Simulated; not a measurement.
# The hydrogen interstitial H_i (bond centre, by O) in In2O3 (R-3c) at charge +1, part 2 of 2

How does the lattice of In2O3 (R-3c) respond to H_i (bond centre, by O) at charge +1, and which states lie at the filling edge? The model is a cell of 80 host atoms with 1 H put in.

Plane-wave PAW DFT, r2SCAN; relaxation and single points of a defect supercell at fixed charge in a uniform background.

So far: Set-up; Relaxation, r2SCAN.

## Step 3: Single point

Level of this step: plane-wave PAW DFT, r2SCAN; single point of a charged defect supercell on the structure relaxed with r2SCAN; PAW set soft_1.

Defect states can disperse in a cell of this size, so the energy is taken again at a 2×2×2 shifted mesh, on the relaxed structure. This run also reports how far each state near the gap is spread.

The sampling is now a 2×2×2 shifted mesh.

qp1.point/input.yaml reads:

```yaml
crystal:
  checkpoint: "../qp1.relax.run"
  host: checkpoint
total_charge: 1
basis:
  ecutwfc: 500
  xc_grid: 2
hamiltonian:
  xc: r2scan
  pseudopotentials: { kind: paw, paw: { folder: soft_1 } }
kpoints:
  mp_grid: { grid: [2, 2, 2], shift: [0.5, 0.5, 0.5] }
scf:
  occupations: { method: fermi_dirac, width: 0.01 }
  max_iter: 80
output:
  forces: true
  eigenvalues: true
  charged_corrections:
    epsilon: [5.22, 5.22, 4.98]
    static_epsilon: [12.14, 12.14, 15.15]
    defect_position: [0.600903, 0.276779, 0.702655]
  eigenstates: { localisation: true }
  populations: true
  band_densities: [{ bands: [v1, v1] }, { bands: [c1, c1] }]
  write_density: true
  write_potential: true
  volumetric_format: npy
  elf: true
checkpoint:
  read: "../qp1.relax.run"
  write: "../qp1.point.run"
  compress: false
  write_wavefunctions: false
  write_every: 100000
```

Launch:

```bash
dft run input.yaml --threads 4 --pin off --max-ram 15073MiB --backend cpu --events-out ev --progress --plain --runs-dir out
```

Numbers of over 12 decimals in the logs are rounded to 6 here.

Output:

```text
[...]
crystal.checkpoint: the structure is that of <dir>, a `relax` run, at its step 16: its result, under r2scan at a charge of 1 e; 81 atoms read, 0 with a starting moment; crystal.structure_sha256 for this input is
[...]
Crystal: 81 atoms, lattice volume = 1020.616 Å³
Basis set: ecut = 500 eV, 25859 PW (Γ), exchange–correlation on 180×180×180 points (8 copies of the dense FFT grid, shifted against one another)
Bands: 433, of which v1, the nominal top of the filled ones, is band 352 counted from 1 (351 counted from 0)
Symmetry: 1 space group operations
[...]
k-points: 4 of 8 (time reversal used)
[...]
SCF iter   6: F=-206919.979467 eV  HF=-206919.979467 eV  |F-HF|=2.34e-8  |Δ(HF+E_count)|=   2.02e-7  Δρ=2.28e-6  dr2=5.61e-8  dr2_τ=5.26e-9  ethr=1.42e-11  ⟨swp⟩=7.0  Hψ=11239  notcnv=0
SCF 1 converged in 6 iterations: F = -206919.979467 eV  dr2 = 5.61e-8
[...]
SCF converged after 6 iterations
Free energy (F): -206919.979467 eV
[...]
Internal energy: -206919.979467 eV  (E = F + TS)
E sigma→0 (E₀):  -206919.979467 eV
Fermi energy:    9.609317 eV
[...]
--- Forces (eV/Å), atoms counted from 1 ---
  atom   1  In     0.00139439     0.00175885     0.00097262
  atom   2  In     0.00700198    -0.00534451     0.00610839
  [... 3 atoms left out ...]
  atom   6  O     -0.00970197     0.00538686    -0.00275645
  [... 4 atoms left out ...]
  atom  11  In     0.00557678     0.01354553     0.00960468
  [... 6 atoms left out ...]
  atom  18  O      0.01494461     0.00857446    -0.00451622
  [... 31 atoms left out ...]
  atom  50  O      0.00809399    -0.01745066    -0.00101982
  [... 2 atoms left out ...]
  atom  53  In    -0.01219075     0.00380963    -0.00153004
  [... 1 atom left out ...]
  atom  55  O     -0.00311192    -0.01193939    -0.01840498
  atom  56  O     -0.00300805     0.02290898     0.01009545
  atom  57  O      0.02547430    -0.00072438     0.00256884
  [... 16 atoms left out ...]
  atom  74  In     0.00376020    -0.00814441    -0.00983457
  [... 6 atoms left out ...]
  atom  81  H      0.00562754     0.00157277     0.00650823
  max |Σ_I F_I| component: 9.83e-4 eV/Å
[...]
F Makov-Payne    = n/a  (the rows are of the electrons' constant alone; dft place-levels tells what screens the charge)
[...]
--- Band table (eV) ---
[...]
[... further k-points left out ...]
--- Löwdin populations: 81 sites ---
  site symbol       q [e]
     0     In     11.7307
     1     In     11.7303
  [... 3 atoms left out ...]
     5      O      6.7759
  [... 4 atoms left out ...]
    10     In     11.7266
  [... 6 atoms left out ...]
    17      O      6.7786
  [... 31 atoms left out ...]
    49      O      6.7822
  [... 2 atoms left out ...]
    52     In     11.7353
  [... 1 atom left out ...]
    54      O      6.6891
    55      O      6.7843
    56      O      6.7831
  [... 16 atoms left out ...]
    73     In     11.7258
  [... 6 atoms left out ...]
    80      H      0.6304
  spilling = 0.003675 (of n_electrons = 704.000000)
--- Band densities, each state counted as filled ---
  window                                       electrons  max residual (eV)  cut levels
  bands: [v1, v1]                               2.000000             2.8e-9           0
  bands: [c1, c1]                               2.000000             1.5e-4           0
```

Wall time 3.5 min (4 threads of Arm Neoverse V2, shared host); peak memory 9.5 GiB.

Under r2SCAN at a 2×2×2 shifted mesh the largest force component on this structure is 0.03 eV/Å.

States next to the filling edge at the first k-point, on the run's own zero (eigenstates.tsv). The participation number counts the atoms that a state is spread over, of 81; bands count from 0.

| spin | band | energy (eV) | occupation | participation | largest share on | share |
| --- | --- | --- | --- | --- | --- | --- |
| both | 346 | 8.413 | 2.00 | 43.3 | O45 | 0.05 |
| both | 347 | 8.429 | 2.00 | 42.2 | O56 | 0.05 |
| both | 348 | 8.438 | 2.00 | 39.5 | O20 | 0.05 |
| both | 349 | 8.455 | 2.00 | 36.9 | O30 | 0.07 |
| both | 350 | 8.467 | 2.00 | 42.3 | O35 | 0.04 |
| both | 351 | 8.479 | 2.00 | 35.7 | O10 | 0.05 |
| both | 352 | 10.726 | 0.00 | 80.3 | In11 | 0.02 |
| both | 353 | 12.552 | 0.00 | 79.9 | In12 | 0.02 |
| both | 354 | 13.795 | 0.00 | 50.2 | In11 | 0.06 |
| both | 355 | 13.849 | 0.00 | 66.1 | In24 | 0.03 |
| both | 356 | 13.856 | 0.00 | 63.0 | In74 | 0.04 |

Under r2SCAN at the first k-point of a 2×2×2 shifted mesh, the highest filled state is spread over 36 of 81 atoms, and the lowest empty one, 2.25 eV above it, is spread over 80 of 81 atoms.

Valence electrons by atom (Löwdin), nearest atoms first, with the excess over far atoms of the same element, which can also hold differences between inequivalent host sites (the log counts sites from 0):

| atom | distance from the centre (Å) | electrons | excess |
| --- | --- | --- | --- |
| O55 | 0.94 | 6.689 | -0.091 |
| In53 | 1.27 | 11.735 | 0.004 |
| H81 | 1.38 | 0.630 | - |
| O18 | 2.40 | 6.779 | -0.001 |
| O50 | 2.55 | 6.782 | 0.002 |
| O57 | 2.59 | 6.783 | 0.003 |
| O56 | 2.62 | 6.784 | 0.004 |
| In11 | 2.65 | 11.727 | -0.005 |

Smooth density of the highest filled band in the bc plane at fractional x = 0.601, through the centre, with atoms of In and O and H within 0.45 Å of it.

Ten steps, logarithmic in the rise over the least value, from '0' (0.000 Å⁻³) to '9' (0.053 Å⁻³), each cell a mean:
```
110000136775200011100014789963101
222100013555310011221001467864200
112100000122210001121100023443200
001100000000000000001000001111100
011000000000000001100000012110000
011100000000000001210000013432000
001101000011100000111011013554200
000000000001110000000000002454310
000000000000000000000000000233210
121000112100000001210001110011100
122100245421000001331012343200000
012110257863100000121002577520000
110000136774200011100001468742001
122100013543200011221000135542000
012110001222100001222100011221000
001110000010000000011100000000000
000000001221000001110000122210000
011100002343200001221000134542000
001101101355420000121122125664200
000000100034542000011011103565310
000000000002332101100000001244310
122000000000111014420023321011110
133210123210000003543135665310000
012210245653100001333226899631000
```
Columns run along b (11.6 Å), rows up along c (11.6 Å). Atoms in or near the plane, at fractional coordinates: In at (0.07, 0.07), O at (0.27, 0.47), In at (0.07, 0.57), O at (0.28, 0.96), In at (0.57, 0.07), O at (0.78, 0.48), In at (0.58, 0.56), O at (0.77, 0.98), H at (0.33, 0.77).

Smooth density of the lowest empty band in the bc plane at fractional x = 0.601, through the centre, with atoms of In and O and H within 0.45 Å of it.

Ten even steps from '0' (-0.13 × 1e-2 Å⁻³) to '9' (2.76 × 1e-2 Å⁻³), each cell a mean:
```
011111003972000000111110158400000
000011100363000000001110012200000
000000100000000000000000000000000
000000000000000000000010000000000
000011100001110000001111000000100
000111110010000000001111100000000
000011111012100000001111100000000
110011111002210011000111110010001
111111111100000111111111111000011
100110000000000111001100000000011
100010011000000111000100110000011
110111015510000111100100364100001
011111003751000000111110158410000
000011100121000000001110002210000
000000000000000000000010000000000
000000000000001000000010000000000
000011110000011000001111000000100
000011110000000000001111100000000
000011111001000000000111100000000
100001111101100111000111110010001
111111111100000111110011111000001
100111001110000110001100000000011
100011000000001111001100110000011
110111013310000111101100353100001
```
Columns run along b (11.6 Å), rows up along c (11.6 Å). Atoms in or near the plane, at fractional coordinates: In at (0.07, 0.07), O at (0.27, 0.47), In at (0.07, 0.57), O at (0.28, 0.96), In at (0.57, 0.07), O at (0.78, 0.48), In at (0.58, 0.56), O at (0.77, 0.98), H at (0.33, 0.77).

ELF in the bc plane at fractional x = 0.601, through the centre, with atoms of In and O and H within 0.45 Å of it. It is the smooth field of the valence electrons, not physical close to the nuclei.

Values, 13 rows by 16 columns, each cell a mean:
```
0.24 0.20 0.13 0.44 0.69 0.76 0.32 0.07 0.23 0.20 0.13 0.40 0.69 0.77 0.31 0.07
0.12 0.25 0.12 0.06 0.31 0.50 0.30 0.04 0.11 0.24 0.12 0.05 0.23 0.40 0.23 0.03
0.11 0.11 0.10 0.09 0.48 0.66 0.18 0.03 0.11 0.11 0.12 0.10 0.26 0.24 0.07 0.03
0.09 0.19 0.17 0.17 0.46 0.79 0.58 0.08 0.09 0.20 0.16 0.18 0.32 0.73 0.41 0.06
0.14 0.12 0.11 0.16 0.15 0.57 0.72 0.20 0.15 0.13 0.10 0.15 0.14 0.43 0.52 0.15
0.08 0.09 0.16 0.51 0.49 0.19 0.14 0.12 0.12 0.06 0.15 0.48 0.52 0.21 0.11 0.14
0.17 0.14 0.17 0.62 0.70 0.70 0.15 0.08 0.18 0.13 0.17 0.53 0.69 0.73 0.21 0.08
0.25 0.28 0.11 0.19 0.58 0.69 0.31 0.05 0.25 0.29 0.12 0.15 0.54 0.70 0.38 0.05
0.06 0.13 0.11 0.05 0.10 0.13 0.09 0.03 0.06 0.12 0.11 0.05 0.10 0.14 0.10 0.03
0.11 0.18 0.16 0.16 0.38 0.55 0.19 0.04 0.13 0.19 0.17 0.16 0.38 0.56 0.21 0.04
0.09 0.14 0.14 0.18 0.22 0.68 0.57 0.12 0.10 0.14 0.14 0.17 0.21 0.68 0.59 0.12
0.12 0.13 0.10 0.17 0.15 0.20 0.35 0.16 0.12 0.13 0.11 0.24 0.20 0.19 0.34 0.16
0.13 0.07 0.16 0.62 0.71 0.41 0.06 0.09 0.14 0.08 0.18 0.66 0.73 0.47 0.07 0.09
```
Columns run along b (11.6 Å), rows up along c (11.6 Å). Atoms in or near the plane, at fractional coordinates: In at (0.07, 0.07), O at (0.27, 0.47), In at (0.07, 0.57), O at (0.28, 0.96), In at (0.57, 0.07), O at (0.78, 0.48), In at (0.58, 0.56), O at (0.77, 0.98), H at (0.33, 0.77).

## Step 4: Summary of results

| Property | Result |
| --- | --- |
| charge | +1 |
| total moment | none, the run has no spin polarisation |
| energy gained in the first finished relaxation of this state as set up | 10.63 eV, from the start as set up |
| largest displacement from the places given at the start | 1.38 Å |
| neighbours of H81 | O 0.98, O 1.98, In 2.29, In 2.38, O 2.45, In 2.56 Å |
| highest filled state at the first k-point | spread over 36 of 81 atoms |
| lowest empty state at the first k-point | 2.25 eV above it, spread over 80 of 81 atoms |

What this shows: At charge +1 the cell relaxes by 10.63 eV from its start (a figure that depends in part on that start) in its first finished relaxation; after the last one (r2SCAN) atoms stand up to 1.38 Å from the places given at the start; at the first k-point the highest filled state is spread over 36 of 81 atoms and the lowest empty one lies 2.25 eV above it. The energy fell by 10.634 eV from the randomly displaced start; against the sites as typed, H81 ends farthest off, by 1.38 Å. H81 ends 1.38 Å from where it was put, so the defect's name tells the start alone. What this leaves open: r2SCAN makes the gap too small and tends to spread out bound carriers; spin–orbit coupling, which can matter with heavy atoms, is left out.

[Logs are printed without paths, hosts, clocks, repeated set-up lines and the standing remarks that a program may print on its own settings, such as how far it seeks lower states.]

[Hosts, paths, dates, database ids (printed as entryN), source tags and the programs' standing remarks are cut or masked in the printed files.]

[A defect's name tells the site on which it was built; relaxed atoms can leave that site.]

[For some hosts the program warned that the k-mesh of the response run may be too coarse for force constants and the static dielectric constant; such warnings are not shown here.]
